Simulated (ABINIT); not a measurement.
# Ca2FeH6 (Fm-3m): one start, several treatments of the self-energy, part 2 of 2

Aim: compare treatments of exchange, screening and correlation for the gap of Ca2FeH6 (Fm-3m).

ABINIT 10.8.3.22 (patched build); LDA and many-body steps on it, plane waves. Known limits of the many-body steps: not at the basis limit; no spin polarisation; d states lean on the start; coarse k mesh.

So far. Step 5 (G0W0, Hybertsen-Louie plasmon pole): Against G0W0 in ABINIT (2×2×2 mesh, 77 bands, screening to 114.3 eV, Godby-Needs plasmon pole), the gap moves by +1.000 eV. Step 6 (G0W0, von der Linden-Horsch plasmon pole): Against G0W0 in ABINIT (2×2×2 mesh, 77 bands, screening to 114.3 eV, Godby-Needs plasmon pole), the gap moves by +0.119 eV.

**7. One-shot COHSEX**

This step: one-shot COHSEX on LDA, plane waves, norm-conserving pseudopotentials.

Input file run.abi:

```
acell 3*1.0 Angstrom
rprim 
  0.000000000000 3.496077550000 3.496077550000
  3.496077550000 0.000000000000 3.496077550000
  3.496077550000 3.496077550000 0.000000000000
ntypat 3
znucl 20 26 1
natom 9
typat 1 1 2 3 3 3 3 3 3
xred 
  0.250000000000 0.250000000000 0.250000000000
  0.750000000000 0.750000000000 0.750000000000
  0.000000000000 0.000000000000 0.000000000000
  0.771967350000 0.228032650000 0.228032650000
  0.228032650000 0.771967350000 0.771967350000
  0.228032650000 0.771967350000 0.228032650000
  0.771967350000 0.228032650000 0.771967350000
  0.228032650000 0.228032650000 0.771967350000
  0.771967350000 0.771967350000 0.228032650000
pp_dirpath "pseudos"
pseudos "Ca.upf, Fe.upf, H.upf"
ecut 39
ngkpt 2 2 2
nshiftk 1
shiftk 0 0 0
kptopt 1
chksymbreak 0
istwfk *1
occopt 1
irdwfk 1
optdriver 4
nband 77
gwcalctyp 7
ecutsigx 39
symsigma 1
nkptgw 2
kptgw 
  0.5000000000 0.5000000000 0.0000000000
  0.0000000000 0.0000000000 0.0000000000
bdgw 
  20 23
  19 23
ecuteps 4.2
irdscr 1
indata_prefix "in"
outdata_prefix "out"
tmpdata_prefix "tmp"
```

Run with:

```sh
$ abinit run.abi > log
```

Numbers of over 12 decimals in the logs are rounded to 6 here.

What it wrote:

```text
.Version 10.8.3.22 of ABINIT. v10.8.2 released Aug 2026.

 Symmetries : space group Fm -3 m (#225); Bravais cF (face-center cubic)
[... echo of the input left out ...]
== DATASET  1 ==================================================================
-   mpi_nproc: 1, omp_nthreads: -1 (-1 if OMP is not activated)

--- !DatasetInfo
iteration_state: {dtset: 1, }
dimensions: {natom: 9, nkpt: 3, mband: 77, nsppol: 1, nspinor: 1, nspden: 1, mpw: 6754, }
cutoff_energies: {ecut:  39.0, pawecutdg:  -1.0, }
[...]
Band     E0 <VxcDFT>   SigX SigC(E0)      Z dSigC/dE  Sig(E)    E-E0       E
[...]
22   7.475 -19.325 -12.293  -6.250   1.000   0.000 -18.543   0.783   8.258
       23   7.475 -19.325 -12.293  -6.250   1.000   0.000 -18.543   0.783   8.258

== END DATASET(S) ==============================================================
================================================================================

 -outvars: echo values of variables after computation  --------
           etotal      0.0000000000E+00
            nband          77
             nkpt           3
          spgroup         225
 [... the other variables as echoed above ...]

 Calculation completed.
```

Elapsed: 5.4 s, on 1 MPI rank of Arm Neoverse V1, shared host; peak memory 0.34 GiB.

This step gave:

```yaml
quasiparticle_gap_on_the_points_computed: 2.971 eV
starting_gap_on_the_mesh: 1.215 eV
k_of_the_valence_top: 0.5, 0.5, 0
k_of_the_conduction_bottom: 0.5, 0.5, 0
least_direct_quasiparticle_gap_on_the_computed_points: 2.971 eV
```

Against G0W0 in ABINIT (2×2×2 mesh, 77 bands, screening to 114.3 eV, Godby-Needs plasmon pole), the gap moves by +0.642 eV.

**8. One-shot Hartree-Fock**

This step: one-shot Hartree-Fock on LDA, plane waves, norm-conserving pseudopotentials.

Edit run.abi of step 7 so:

```diff
@@ -31,4 +31,4 @@
 optdriver 4
-nband 77
-gwcalctyp 7
+nband 25
+gwcalctyp 5
 ecutsigx 39
@@ -42,4 +42,4 @@
   19 23
-ecuteps 4.2
-irdscr 1
+ixc_sigma 40
+fftgw 31
 indata_prefix "in"
```

Run with:

```sh
$ abinit run.abi > log
```

What it wrote:

```text
.Version 10.8.3.22 of ABINIT. v10.8.2 released Aug 2026.

 Symmetries : space group Fm -3 m (#225); Bravais cF (face-center cubic)
[... echo of the input left out ...]
== DATASET  1 ==================================================================
-   mpi_nproc: 1, omp_nthreads: -1 (-1 if OMP is not activated)

--- !DatasetInfo
iteration_state: {dtset: 1, }
dimensions: {natom: 9, nkpt: 3, mband: 25, nsppol: 1, nspinor: 1, nspden: 1, mpw: 6754, }
cutoff_energies: {ecut:  39.0, pawecutdg:  -1.0, }
[...]
Band     E0 <VxcDFT>   SigX SigC(E0)      Z dSigC/dE  Sig(E)    E-E0       E
[...]
22   7.475 -19.325 -12.293   0.000   1.000   0.000 -12.293   7.032  14.507
       23   7.475 -19.325 -12.293   0.000   1.000   0.000 -12.293   7.032  14.507

== END DATASET(S) ==============================================================
================================================================================

 -outvars: echo values of variables after computation  --------
           etotal      0.0000000000E+00
            nband          25
             nkpt           3
          spgroup         225
 [... the other variables as echoed above ...]

 Calculation completed.
```

The job ended after 4.8 s (1 MPI rank; peak memory 0.32 GiB).

Numbers from this step:

```yaml
quasiparticle_gap_on_the_points_computed: 11.89 eV
starting_gap_on_the_mesh: 1.215 eV
k_of_the_valence_top: 0.5, 0.5, 0
k_of_the_conduction_bottom: 0.5, 0.5, 0
least_direct_quasiparticle_gap_on_the_computed_points: 11.89 eV
```

Against G0W0 in ABINIT (2×2×2 mesh, 77 bands, screening to 114.3 eV, Godby-Needs plasmon pole), the gap moves by +9.566 eV.

**9. Screening, 2×2×2 mesh, 77 bands, screening to 114.3 eV**

This step: RPA screening on LDA, plane waves, norm-conserving pseudopotentials.

Edit run.abi of step 8 so:

```diff
@@ -30,16 +30,14 @@
 irdwfk 1
-optdriver 4
-nband 25
-gwcalctyp 5
-ecutsigx 39
-symsigma 1
-nkptgw 2
-kptgw 
-  0.5000000000 0.5000000000 0.0000000000
-  0.0000000000 0.0000000000 0.0000000000
-bdgw 
-  20 23
-  19 23
-ixc_sigma 40
-fftgw 31
+optdriver 3
+nband 77
+ecuteps 4.2
+inclvkb 2
+awtr 1
+symchi 1
+gwcalctyp 2
+nfreqre 16
+freqremax 40 eV
+nfreqim 8
+spmeth 1
+nomegasf 120
 indata_prefix "in"
```

Run with:

```sh
$ abinit run.abi > log
```

What it wrote:

```text
.Version 10.8.3.22 of ABINIT. v10.8.2 released Aug 2026.

 Symmetries : space group Fm -3 m (#225); Bravais cF (face-center cubic)
[... echo of the input left out ...]
== DATASET  1 ==================================================================
-   mpi_nproc: 1, omp_nthreads: -1 (-1 if OMP is not activated)

--- !DatasetInfo
iteration_state: {dtset: 1, }
dimensions: {natom: 9, nkpt: 3, mband: 77, nsppol: 1, nspinor: 1, nspden: 1, mpw: 6754, }
cutoff_energies: {ecut:  39.0, pawecutdg:  -1.0, }
electrons: {nelect:   4.20000000E+01, charge:   0.00000000E+00, occopt:   1.00000000E+00, tsmear:   1.00000000E-02, }

 SCREENING: Calculation of the susceptibility and dielectric matrices

 Based on a program developped by R.W. Godby, V. Olevano, G. Onida, and L. Reining.
 Incorporated in ABINIT by V. Olevano, G.-M. Rignanese, and M. Torrent.
.Using double precision arithmetic ; gwpc =  8

[... cell and pseudopotentials left out ...]
--------------------------------------------------------------------------------

 ==== K-mesh for the wavefunctions ====
 Number of points in the irreducible wedge :     3
[... list of points left out ...]
 Together with 48 symmetry operations and time-reversal symmetry
 yields     8 points in the full Brillouin Zone.

 ==== Q-mesh for the screening function ====
 Number of points in the irreducible wedge :     3
[... list of points left out ...]
 Together with 48 symmetry operations and time-reversal symmetry
 yields     8 points in the full Brillouin Zone.

 setmesh: FFT mesh size selected  =    36x   36x   36
          total number of points  =        46656

 vcoul_init : cutoff-mode = AUXILIARY_FUNCTION
 q-points for optical limit:   1
     1)      0.000010    0.000020    0.000030

- screening: taking advantage of time-reversal symmetry
- Maximum band index for partially occupied states nbvw = 21
- Remaining bands to be divided among processors   nbcw = 56
- Number of bands treated by each node ~56

 Number of electrons calculated from density =   42.0000; Expected =   42.0000
 average of density, n =  0.072825
 r_s =    1.4855
 omega_plasma =   26.0313 [eV]

 calculating chi0 at frequencies [eV] :
  1    0.000000E+00    0.000000E+00
  2    2.666667E+00    0.000000E+00
  3    5.333333E+00    0.000000E+00
[...]
23    0.000000E+00    6.629711E+01
 24    0.000000E+00    9.334706E+01

--------------------------------------------------------------------------------
  q-point number  1        q = ( 0.000000, 0.000000, 0.000000) [r.l.u.]
--------------------------------------------------------------------------------
[... chi0 elements left out ...]
  [... further frequencies ...]

 No. of calculated frequencies >  15, stop printing
 For q-point:  0.000010 0.000020 0.000030
  dielectric constant =   5.1031
  dielectric constant without local fields =   5.9924

  Average fulfillment of the sum rule on Im[epsilon] for q-point    1 :     44.50  [%]
[... wings left out ...]
  q-point number  2        q = ( 0.500000, 0.000000, 0.000000) [r.l.u.]
--------------------------------------------------------------------------------
[... chi0 elements left out ...]
  [... further frequencies ...]

 No. of calculated frequencies >  15, stop printing
  Average fulfillment of the sum rule on Im[epsilon] for q-point    2 :     51.24  [%]

 [... 1 further q-points ...]
```

Run time: 34 s. Hardware: 1 MPI rank; peak memory 0.48 GiB.

This step gave:

```
ε∞ with local fields, on this mesh, along the program's q direction : 5.103
the same without local fields                                       : 5.992
plasma frequency                                                    : 26.03 eV
plane waves in the screening matrix                                 : 259
```

**10. G0W0, contour deformation**

This step: G0W0 on LDA, plane waves, norm-conserving pseudopotentials.

Edit run.abi of step 9 so:

```diff
@@ -30,14 +30,16 @@
 irdwfk 1
-optdriver 3
+optdriver 4
 nband 77
+gwcalctyp 2
+ecutsigx 39
+symsigma 1
+nkptgw 2
+kptgw 
+  0.5000000000 0.5000000000 0.0000000000
+  0.0000000000 0.0000000000 0.0000000000
+bdgw 
+  20 23
+  19 23
 ecuteps 4.2
-inclvkb 2
-awtr 1
-symchi 1
-gwcalctyp 2
-nfreqre 16
-freqremax 40 eV
-nfreqim 8
-spmeth 1
-nomegasf 120
+irdscr 1
 indata_prefix "in"
```

Run with:

```sh
$ abinit run.abi > log
```

What it wrote:

```text
.Version 10.8.3.22 of ABINIT. v10.8.2 released Aug 2026.

 Symmetries : space group Fm -3 m (#225); Bravais cF (face-center cubic)
[... echo of the input left out ...]
== DATASET  1 ==================================================================
-   mpi_nproc: 1, omp_nthreads: -1 (-1 if OMP is not activated)

--- !DatasetInfo
iteration_state: {dtset: 1, }
dimensions: {natom: 9, nkpt: 3, mband: 77, nsppol: 1, nspinor: 1, nspden: 1, mpw: 6754, }
cutoff_energies: {ecut:  39.0, pawecutdg:  -1.0, }
[...]
Band     E0 <VxcDFT>   SigX SigC(E0)      Z dSigC/dE  Sig(E)    E-E0       E
[...]
23   7.475 -19.325 -12.293  -4.207   0.726  -0.377 -17.274   2.052   9.527
       23   0.000   0.000   0.000  -0.006   0.000   0.000  -0.004  -0.004  -0.004

== END DATASET(S) ==============================================================
================================================================================

 -outvars: echo values of variables after computation  --------
           etotal      0.0000000000E+00
            nband          77
             nkpt           3
          spgroup         225
 [... the other variables as echoed above ...]

 Calculation completed.
```

Wall time 9.9 s (1 MPI rank); peak memory 0.4 GiB.

Numbers from this step:

```yaml
g0w0_gap_on_the_points_computed: 2.291 eV
starting_gap_on_the_mesh: 1.215 eV
k_of_the_valence_top: 0.5, 0.5, 0
k_of_the_conduction_bottom: 0.5, 0.5, 0
least_direct_g0w0_gap_on_the_computed_points: 2.291 eV
```

Against G0W0 in ABINIT (2×2×2 mesh, 77 bands, screening to 114.3 eV, Godby-Needs plasmon pole), the gap moves by −0.038 eV.

**11. The runs together**

Times are wall times on 1 MPI rank of Arm Neoverse V1, shared host, good to a factor of about two. A run's time includes the screening step that it read.

| run | mesh | bands | screening cutoff (eV) | DFT gap (eV) | gap on the mesh (eV) | direct (eV) | ε∞ used | time |
| --- | --- | --- | --- | --- | --- | --- | --- | --- |
| G0W0, Godby-Needs plasmon pole | 2×2×2 | 77 | 114.3 | 1.215 | 2.329 | 2.329 | 5.05 | 40 s |
| G0W0, Hybertsen-Louie plasmon pole | 2×2×2 | 77 | 114.3 | 1.215 | 3.329 | 3.329 | 5.05 | 40 s |
| G0W0, von der Linden-Horsch plasmon pole | 2×2×2 | 77 | 114.3 | 1.215 | 2.448 | 2.448 | 5.05 | 36 s |
| one-shot COHSEX | 2×2×2 | 77 | 114.3 | 1.215 | 2.971 | 2.971 | 5.05 | 33 s |
| one-shot Hartree-Fock | 2×2×2 | - | - | 1.215 | 11.895 | 11.895 | - | 4.8 s |
| G0W0, contour deformation | 2×2×2 | 77 | 114.3 | 1.215 | 2.291 | 2.291 | 5.10 | 44 s |

**12. What came out**

```json
{
 "G0W0, Godby-Needs plasmon pole": "2.329 eV",
 "G0W0, Hybertsen-Louie plasmon pole": "3.329 eV",
 "G0W0, von der Linden-Horsch plasmon pole": "2.448 eV",
 "one-shot COHSEX": "2.971 eV",
 "one-shot Hartree-Fock": "11.895 eV",
 "G0W0, contour deformation": "2.291 eV",
 "known limits": "not at the basis limit; no spin polarisation; d states lean on the start; coarse k mesh"
}
```

G0W0, Hybertsen-Louie plasmon pole: +1.000 eV against G0W0, Godby-Needs plasmon pole. G0W0, von der Linden-Horsch plasmon pole: +0.119 eV against G0W0, Godby-Needs plasmon pole. One-shot COHSEX: +0.642 eV against G0W0, Godby-Needs plasmon pole. One-shot Hartree-Fock: +9.566 eV against G0W0, Godby-Needs plasmon pole. G0W0, contour deformation: −0.038 eV against G0W0, Godby-Needs plasmon pole. Bare exchange alone opens the gap to 11.89 eV; against G0W0, correlation takes back 9.57 eV. Bands and cutoff are finite, so the gap is not at the basis limit. The miss can reach some tenths of an eV and take either sign; the mesh is an error of its own. In the G0W0 runs levels were corrected at 2 k points alone, so a gap called «on the mesh» is the least over those, and an edge elsewhere would be missed. The 2×2×2 mesh is coarse for this cell, which bears on the long-range parts of exchange and screening. The runs have no spin polarisation. For a closed low-spin shell that is the natural state; where a d or f shell is open it is a constraint, and the gap is then not the crystal's own. With d states at the gap, one-shot GW leans hard on its start.

[Paths, hosts, dates, memory and timing lines, banners, echoed tables and standing remarks are left out of the program output.]

[Logs are printed without paths, hosts, clocks, repeated set-up lines and the standing remarks that a program may print on its own settings, such as how far it seeks lower states.]

[Runs of the session that timed out or met a known fault of the program may be left out.]

[Hosts, paths, dates, database ids (printed as entryN), source tags and the programs' standing remarks are cut or masked in the printed files.]

[G0W0 gaps are taken among the corrected bands and points alone; a level outside them can change the order at an edge.]

[Where the unnamed code stands beside ABINIT at settings called matched, ABINIT's density can come from a denser mesh and the files from another edition; pairs whose starting gaps differed by over 0.03 eV were left out, so agreement reads better than it is.]
